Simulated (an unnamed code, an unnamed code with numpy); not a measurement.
## ZnO (zincite): gap against V/V0, fitted and tested on a withheld row

System: ZnO (zincite), 2 Zn and 2 O in the cell, space group P6_3mc. Cell as run: a = 3.235, b = 3.235, c = 5.211 Å, angles 90.0, 90.0, 120.0°, 4 atoms. From the study “ZnO (zincite): band edges against volume”.

Method: DFT r2SCAN, scalar-relativistic, plane waves, PAW; PAW set soft_1 (unnamed code). Settings shared by all rows: cutoff 600 eV, 9×9×4 k-mesh. A parabola through the 5 volumes nearest rest with the conduction minimum at Γ gives dE_g/dlnV = -1.48 eV at V/V0 = 1, and the pressures give a bulk modulus of 150 GPa there, so the gap moves by 10 meV/GPa. Semilocal functionals usually give gaps that are too small, and light masses that are too light along with them.

The table, with one value held back:

```
V/V0  gap (eV)
0.88    1.4152
0.91    1.3691
0.94    1.3239
0.96    1.2939
0.98    1.2641
   1    1.2347
1.02    1.2053
1.04         ?
1.06    1.1462
```

Q: What gap should the row at V/V0 = 1.04 hold? Fit a suitable law to the other rows.

**Law.** While the same band edges bound the gap, it moves smoothly with the deformation; a parabola in u = ln(V/0.98) holds the slope and its change. In symbols, E_g = c0 + c1 u + c2 u², with gap in eV.

**Fit.** Least squares on 8 rows gives c0 = 1.26416, c1 = -1.45845 and c2 = -0.530275.

```
V/V0          u  computed      fit  computed − fit
0.88   -0.10763    1.4152  1.41499         0.00021
0.91  -0.074108    1.3691  1.36933        -0.00023
0.94  -0.041673    1.3239  1.32402        -0.00012
0.96  -0.020619    1.2939  1.29401        -0.00011
0.98          0    1.2641  1.26416        -0.00006
   1   0.020203    1.2347  1.23448         0.00022
1.02   0.040005    1.2053  1.20497         0.00033
1.06   0.078472    1.1462  1.14645        -0.00025
```

The slope at u = 0 is -1.46 eV per unit of ln V, the volume deformation potential of the gap.

**Prediction.** At V/V0 = 1.04, u = 0.059423, so the law predicts 1.17562 eV. The computed value is 1.1756 eV, within one unit of its last digit of the prediction. The row lies between fitted rows, so this is an interpolation. The miss is of the size of the rounding of the printed values.

Measured cost of this study's runs, whether or not they are used above (unnamed code, r2SCAN, ZnO, 4 atoms, cutoff 600 eV), all on 4 threads of Intel Xeon at 2.50GHz (Skylake/Cascade Lake), shared host:

| run | k-mesh | dense mesh | runs | wall time |
| --- | --- | --- | --- | --- |
| SCF | 6×6×4 | – | 1 | 4.4 s |
| cell relaxation | 9×9×4 | – | 11 | 14 to 39 s each |
| SCF, dense-mesh levels and bands, from a saved state | 9×9×4 | 18×18×8 | 7 | 23 to 26 s each |
| SCF and states at listed k-points, from a saved state | 9×9×4 | – | 9 | 14 to 17 s each |
| SCF, dense-mesh levels and bands, from a saved state | 9×9×4 | 12×12×8 | 2 | 17 to 18 s each |

Each time is that of one step. Some steps read the files of earlier runs, which need not all be listed here.

[Launcher and loader lines and one remark on files are left out of these logs.]

[Logs are printed without paths, hosts, clocks, repeated set-up lines and the standing remarks that a program may print on its own settings, such as how far it seeks lower states.]

[Hosts, paths, dates, database ids (printed as entryN), source tags and the programs' standing remarks are cut or masked in the printed files.]
